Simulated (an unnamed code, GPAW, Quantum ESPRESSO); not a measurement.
# Angle-resolved view of monolayer ZrHBr, part 3 of 3

Wanted: the bands by layer, the work function or ionisation potential, and valence spectra of monolayer ZrHBr.

unnamed code, Quantum ESPRESSO 7.5 and GPAW 26.7.0; DFT, LDA, plane-wave PAW, default files, scalar-relativistic (the session's first sound run).

So far, work function, upper face (eV): 3.75 in steps 3, 4 and 6.

**8. Quantum ESPRESSO: bands**

The bands are solved at chosen points on the fixed potential, and their plane-wave coefficients give each state's share by layer.

Input file bands.in:

```
&control
  calculation = 'bands'
  prefix = 'pes'
  outdir = './tmp'
  pseudo_dir = './pp'
  verbosity = 'high'
/
&system
  ibrav = 0
  nat = 6
  ntyp = 3
  ecutwfc = 40.0
  ecutrho = 200.0
  occupations = 'smearing'
  nbnd = 28
  smearing = 'fd'
  degauss = 0.00367
/
&electrons
  conv_thr = 6e-09
  mixing_beta = 0.3
  electron_maxstep = 120
  mixing_mode = 'local-TF'
  diago_full_acc = .true.
/
ATOMIC_SPECIES
Br 79.9040 br_lda_v1.4.uspp.F.UPF
Zr 91.2240 zr_lda_v1.uspp.F.UPF
H 1.0080 h_lda_v1.4.uspp.F.UPF
CELL_PARAMETERS angstrom
 3.450975235 -0.000000000 0.000000000
 -1.725487617 2.988632221 0.000000000
 0.000000000 0.000000000 21.775042781
ATOMIC_POSITIONS crystal
Br 0.666666667 0.333333333 0.647897380
Zr 0.333333333 0.666666667 0.564083887
H 0.666666667 0.333333333 0.527222885
H 0.333333333 0.666666667 0.472777115
Zr 0.666666667 0.333333333 0.435916113
Br 0.333333333 0.666666667 0.352102620
K_POINTS crystal
48
 0.33333333 0.33333333 0.00000000 1
 0.31666667 0.31666667 0.00000000 1
 0.30000000 0.30000000 0.00000000 1
 0.28333333 0.28333333 0.00000000 1
 0.26666667 0.26666667 0.00000000 1
 0.25000000 0.25000000 0.00000000 1
 ! [... 40 more points ...]
 0.36666667 0.26666667 0.00000000 1
 0.35000000 0.30000000 0.00000000 1
```

Run with:

```bash
$ OMP_NUM_THREADS=1 mpirun -n 8 pw.x -nk 8 -in bands.in > bands.out
```

A(k,E), total over k along the path and E. Zero: Fermi level.

Ten even steps from '_' (0.0 eV⁻¹) to '@' (7.4 eV⁻¹), each cell a mean:
```
++++--::::--++**++==--==++==----========++==--....++####**++
==--..::::__..--==**##########**==::::==--==::::::....::--==
____::::..::::__________________..----..::__________________
________..::--==--..__________..::......__........__________
==::::....______::====++==++==--::----::::..____..::::::::==
..::::....::::::::::--======------..__________________::::..
______..::..____::::::..__..::::..________________..::______
__________..::::::::::::::::::::--::::::::::::::::__________
____________..::..________________::::..____________________
::::::::::..__________________________..::::::::::::::::::::
____________________________________________________________
____________________________________________________________
____________________________________________________________
______________..==++##@@@@@@##++==::________________________
________..--++++==++++::::::++**==++++++++==----..__________
========++==--==--::__________..--------------==****========
__....--==--::::::::::::::::::::::::__..::::::::::--++::..__
======::....----..______________..----________________======
------::--==::______________________::--::----============--
%%**++++==::::::..______________..::::--==--......__..--++%%
____::::::..______::::::::::::::..________..::::::::--::..__
__________..::..____________________::::::::::::::::..______
```
Columns: k along the path (Å⁻¹) from 0 to 2.87; rows upwards: E (eV) from -7.7 to 2.65.

Peaks of A(k,E) at the labelled points: for each region the eleven nearest the zero at most, each over 6 % of that point's highest, and the highest may be left out; weight and spread sum the levels within three half widths or 0.3 eV, so near peaks share levels. Peaks of the spectral function, the first 40 of 69 rows:

```csv
point,weight on,E (eV),A (1/eV),weight near the peak,rms spread of levels (eV)
K,total,-6.54,13.5,4,0.085
K,total,-6.4,11.14,4,0.085
K,total,-5.8,12.66,2,0
K,total,-4.8,12.65,2,0
K,total,-1.88,6.35,1,0
K,total,0.34,6.605,2,0.116
K,total,0.56,6.6,2,0.116
K,total,2.2,16.43,3,0.021
K,top,-6.54,4.388,1.588,0.084
K,top,-6.4,5.181,1.588,0.084
K,top,-5.8,5.583,0.883,0
K,top,-4.8,4.483,0.708,0
K,top,-1.88,1.083,0.17,0
K,top,0.34,2.574,0.76,0.116
K,top,0.56,2.441,0.76,0.116
K,top,2.2,5.816,1.056,0.02
K,middle,-6.56,4.787,0.825,0.04
K,middle,-5.8,1.497,0.234,0
K,middle,-4.8,3.679,0.583,0
K,middle,-1.88,4.184,0.66,0
K,middle,0.34,1.456,0.48,0.115
K,middle,0.56,1.718,0.48,0.115
K,middle,2.22,4.832,0.888,0.021
Γ,total,-7.16,6.199,1,0
Γ,total,-4.98,6.428,1,0
Γ,total,-4.06,6.693,1,0
Γ,total,-3.62,20.29,4,0.026
Γ,total,-0.78,6.368,1,0
Γ,total,0,12.46,2,0
Γ,total,0.5,12.81,2,0
Γ,total,2.12,14.85,4,0.057
Γ,total,2.24,14.66,4,0.057
Γ,total,2.58,6.788,1,0
Γ,top,-7.16,2.33,0.376,0
Γ,top,-4.98,2.407,0.374,0
Γ,top,-4.06,2.18,0.317,0
Γ,top,-3.62,9.838,1.943,0.026
Γ,top,-0.78,2.28,0.358,0
Γ,top,0,3.794,0.607,0
Γ,top,0.5,4.636,0.725,0
```

**9. GPAW, plane waves**

This step: DFT, LDA, PAW datasets of GPAW, plane waves, scalar-relativistic (GPAW 26.7.0).

GPAW, with its own PAW datasets and plane waves, is a further check on the main run's cell.

Input file run.py:

```python
import json
import numpy as np
from ase import Atoms
from ase.parallel import paropen
from gpaw import GPAW, PW, FermiDirac, Mixer, MixerDif, setup_paths

atoms = Atoms(['Br', 'Zr', 'H', 'H', 'Zr', 'Br'],
              cell=[[3.450975, -0.0, 0.0], [-1.725488, 2.988632, 0.0], [0.0, 0.0, 21.775043]],
              scaled_positions=[[0.666667, 0.333333, 0.647897], [0.333333, 0.666667, 0.564084], [0.666667, 0.333333, 0.527223], [0.333333, 0.666667, 0.472777], [0.666667, 0.333333, 0.435916], [0.333333, 0.666667, 0.352103]],
              pbc=(True, True, True))
params = dict(mode=PW(500),
              xc='LDA',
              kpts={'size': (12, 12, 1), 'gamma': True},
              occupations=FermiDirac(0.05),
              nbands=-8,
              maxiter=200,
              txt='gs.txt',
              mixer=Mixer(0.05, 8, 80))
atoms.calc = calc = GPAW(**params)
atoms.get_potential_energy()
ef = calc.get_fermi_level()
nk, ns = len(calc.get_ibz_k_points()), calc.get_number_of_spins()
out = dict(free=atoms.get_potential_energy(force_consistent=True), ef=ef, nel=calc.get_number_of_electrons(), cell=atoms.cell[:], frac=atoms.get_scaled_positions(wrap=False),
           eig=[[calc.get_eigenvalues(k, s) for k in range(nk)] for s in range(ns)], forces=atoms.get_forces(apply_constraint=False))
out['v'] = calc.get_electrostatic_potential().mean(axis=(0, 1))
out['site_potential'] = calc.get_atomic_electrostatic_potentials()
dos = calc.dos(shift_fermi_level=False)
e = ef + np.arange(-30, 12, 0.05)
out['e'], out['dos'] = e - ef, dos.raw_dos(e, width=0.15)
kpts = [[0.333333, 0.333333, 0.0], [0.316667, 0.316667, 0.0], [0.3, 0.3, 0.0], [0.283333, 0.283333, 0.0], ..., [0.35, 0.3, 0.0]]  # list cut here
bands = calc.fixed_density(kpts=kpts, symmetry='off', txt='bands.txt', convergence={'bands': -2})
out['band_e'] = [[bands.get_eigenvalues(k, s) for k in range(len(kpts))] for s in range(ns)]
bands.write('bands.gpw', mode='all')
with paropen('out.json', 'w') as f:
    json.dump(out, f, default=lambda a: a.tolist())
```

Run with:

```bash
$ OMP_NUM_THREADS=1 mpirun -n 8 gpaw python run.py > run.log
```

Numbers from this step:

```yaml
free_energy: -33.19 eV
fermi_energy: 1.307 eV
work_function_upper_face: 3.748 eV
work_function_lower_face: 3.748 eV
dos_at_the_fermi_level: 2.048 states/eV/cell
```

A(k,E), total over k along the path and E. Zero: Fermi level.

Ten even steps from '0' (0.0 eV⁻¹) to '9' (6.6 eV⁻¹), each cell a mean:
```
742210245788888653243523322346
012112101100000123523100000000
000122442000000022120000000000
321000014534343213322222232123
333222210134444553100000000233
001210013444333200000000002100
000012333332223332111222220000
000000022100000023211000000000
011222200000000000122222222110
221000000000000000000000000122
000000000000000000000000000000
000000000000000000000000000000
000000000015752000000000000000
000000146698789766410000000000
000135545741113653466655520000
555453333101220033344544586555
001443122321112332000111125300
565212430000000003400000000355
443244200000000000243345565554
876542232000000022235410001358
002321000222222210000133233310
000001210000000000222222221000
```
Columns: k along the path (Å⁻¹) from 0 to 2.87; rows upwards: E (eV) from -7.7 to 2.24.

Peaks of A(k,E) at the labelled points: for each region the eleven nearest the zero at most, each over 6 % of that point's highest, and the highest may be left out; weight and spread sum the levels within three half widths or 0.3 eV, so near peaks share levels. Peaks of the spectral function, the first 40 of 72 rows:

```csv
point,weight on,E (eV),A (1/eV),weight near the peak,rms spread of levels (eV)
K,total,-6.54,13.68,4,0.084
K,total,-6.4,11.23,4,0.084
K,total,-5.8,12.44,2,0
K,total,-4.8,12.61,2,0
K,total,-1.88,6.348,1,0
K,total,0.34,6.68,2,0.114
K,total,0.56,6.624,2,0.114
K,total,2.2,16.7,3,0.021
K,top,-6.54,4.245,1.56,0.082
K,top,-6.38,5.226,1.56,0.082
K,top,-5.8,5.433,0.874,0
K,top,-4.8,4.404,0.698,0
K,top,-1.88,0.869,0.136,0
K,top,0.34,2.47,0.734,0.114
K,top,0.56,2.409,0.734,0.114
K,top,2.2,5.743,1.03,0.02
K,middle,-6.54,5.189,0.879,0.035
K,middle,-5.8,1.576,0.251,0
K,middle,-4.8,3.801,0.604,0
K,middle,-1.88,4.611,0.728,0
K,middle,0.34,1.74,0.532,0.114
K,middle,0.56,1.807,0.532,0.114
K,middle,2.2,5.21,0.94,0.021
Γ,total,-7.16,6.251,1,0
Γ,total,-4.98,6.391,1,0
Γ,total,-4.06,6.672,1,0
Γ,total,-3.62,20.38,4,0.025
Γ,total,-0.78,6.306,1,0
Γ,total,-0.02,12.43,2,0
Γ,total,0.5,12.84,2,0
Γ,total,2.12,13.76,3,0.054
Γ,total,2.22,8.501,3,0.054
Γ,top,-7.16,2.265,0.362,0
Γ,top,-4.98,2.374,0.371,0
Γ,top,-4.06,2.123,0.309,0
Γ,top,-3.62,9.879,1.942,0.025
Γ,top,-0.78,2.196,0.349,0
Γ,top,-0.02,3.529,0.566,0
Γ,top,0.5,4.364,0.681,0
Γ,top,2.12,4.538,0.978,0.054
```

The planar mean, electrostatic potential oscillates, so the rows of the table below give means over windows of 1 Å about each position, cut where the curve ends. Its maxima inside the range that stand out by 2 % of the span (Å: eV): 8.5: -4.46, 10.9: 0.217, 13.2: -4.46. Its minima: 7.7: -16.9, 9.5: -19.6, 12.2: -19.6, 14.1: -16.9.

From the Fermi level. Table of planar mean, electrostatic potential by z; means over each step:

```csv
z (Å),"planar mean, electrostatic potential (eV)"
0,3.75
1,3.75
2,3.75
3,3.75
4,3.75
5,3.73
6,3.35
7,-4.01
8,-11.2
9,-11.5
10,-11.2
11,-1.48
12,-14.5
13,-8.39
14,-12.8
15,-0.634
16,3.55
17,3.74
18,3.75
19,3.75
20,3.75
21,3.75
```

The DOS has structure finer than the step of the table below, so its rows give means over 0.5 eV, whole bins alone (the curve runs from -18.9 to 1.85 eV). Peaks (eV: height): -16.85: 7.47, -6.45: 5.89, -4.75: 7.17, -1.75: 4.14, -0.75: 4.05, 0.45: 4.30.

The DOS by E, zero at the Fermi level; means over each step:

```csv
E (eV),DOS (states/eV/cell)
-18.5,0
-18.0,0.00260
-17.5,1.33
-17.0,5.19
-16.5,1.47
-16.0,0
-15.5,0
-15.0,0
-14.5,0
-14.0,0
-13.5,0
-13.0,0
-12.5,0
-12.0,0
-11.5,0
-11.0,0
-10.5,0
-10.0,0
-9.5,0
-9.0,1.0e-4
-8.5,0.205
-8.0,0.651
-7.5,2.00
-7.0,2.64
-6.5,4.91
-6.0,3.69
-5.5,2.31
-5.0,5.18
-4.5,6.40
-4.0,3.39
-3.5,0.630
-3.0,1.0e-4
-2.5,1.0e-4
-2.0,1.18
-1.5,2.02
-1.0,1.83
-0.5,2.26
0.0,1.79
0.5,3.54
1.0,1.89
1.5,2.21
```

**10. One cell, several programs**

Same cell, functional and SCF mesh; potentials, basis and cutoffs are each program's own. Levels count from each run's own zero.

```csv
quantity,unnamed code,QE,GPAW
"work function, upper face (eV)",3.75,3.75,3.75
level at K (eV),-1.88,-1.88,-1.88
level at K (eV),0.34,0.33,0.34
level at K (eV),0.57,0.57,0.57
level at K (eV),2.20,2.20,2.19
level at Γ (eV),-0.77,-0.77,-0.77
level at Γ (eV),-0.01,-0.01,-0.01
level at Γ (eV),0.51,0.50,0.50
level at Γ (eV),2.12,2.12,2.12
level at M (eV),-1.72,-1.73,-1.72
level at M (eV),-0.82,-0.82,-0.82
level at M (eV),0.85,0.85,0.85
level at M (eV),2.02,2.02,2.02
```

**11. Summary of results**

```
work function : 3.75 eV
```

**Reading.** The Fermi level of monolayer ZrHBr lies 3.75 eV below the vacuum. At 21.2 eV the valence spectrum has its highest listed peaks within 10.8 eV at 0.8 eV (Zr 4d), 1.7 eV (Zr 4d), 4.7 eV (Br 4p) and 6.4 eV (Br 4p). At 1486.7 eV the valence spectrum has its highest listed peaks within 13 eV at 0.8 eV (Zr 4d), 1.7 eV (Zr 4d), 4.6 eV (Br 4p) and 6.4 eV (Br 4p), and the deeper Zr 4p line at 27.6 eV is higher still (without the spin–orbit splitting that a measurement shows). The shell named is the one with most of the intensity, cross sections included, not always the one with most states there. In the main run, from 1486.7 eV towards hard X-rays the Br 4s share grows by 12 points, as its cross section falls more slowly with photon energy than those of the shells it gains on. The plane-wave programs agree on the work function, upper face to 0.01 eV. Over the 12 levels in this table, those of QE differ from the unnamed code's by 0.002 eV on average and 0.005 eV at most, matching each to the nearest level within 0.3 eV. Over the 12 levels in this table, those of GPAW differ from the unnamed code's by 0.003 eV on average and 0.005 eV at most, matching each to the nearest level within 0.3 eV. The structure comes from a computed Materials Project entry, not from a measurement. The in-plane lattice is the parent's, not this functional's own. Small or evenly spaced maxima in the DOS and spectra can be ripples of the k-mesh.

[Logs are printed without paths, hosts, clocks, repeated set-up lines and the standing remarks that a program may print on its own settings, such as how far it seeks lower states.]

[Hosts, paths, dates, database ids (printed as entryN), source tags and the programs' standing remarks are cut or masked in the printed files.]

[Maps of the electrostatic potential energy from the unnamed code leave out the sawtooth potential of an applied field or a dipole correction, so their vacuum need not be flat; work functions include it.]
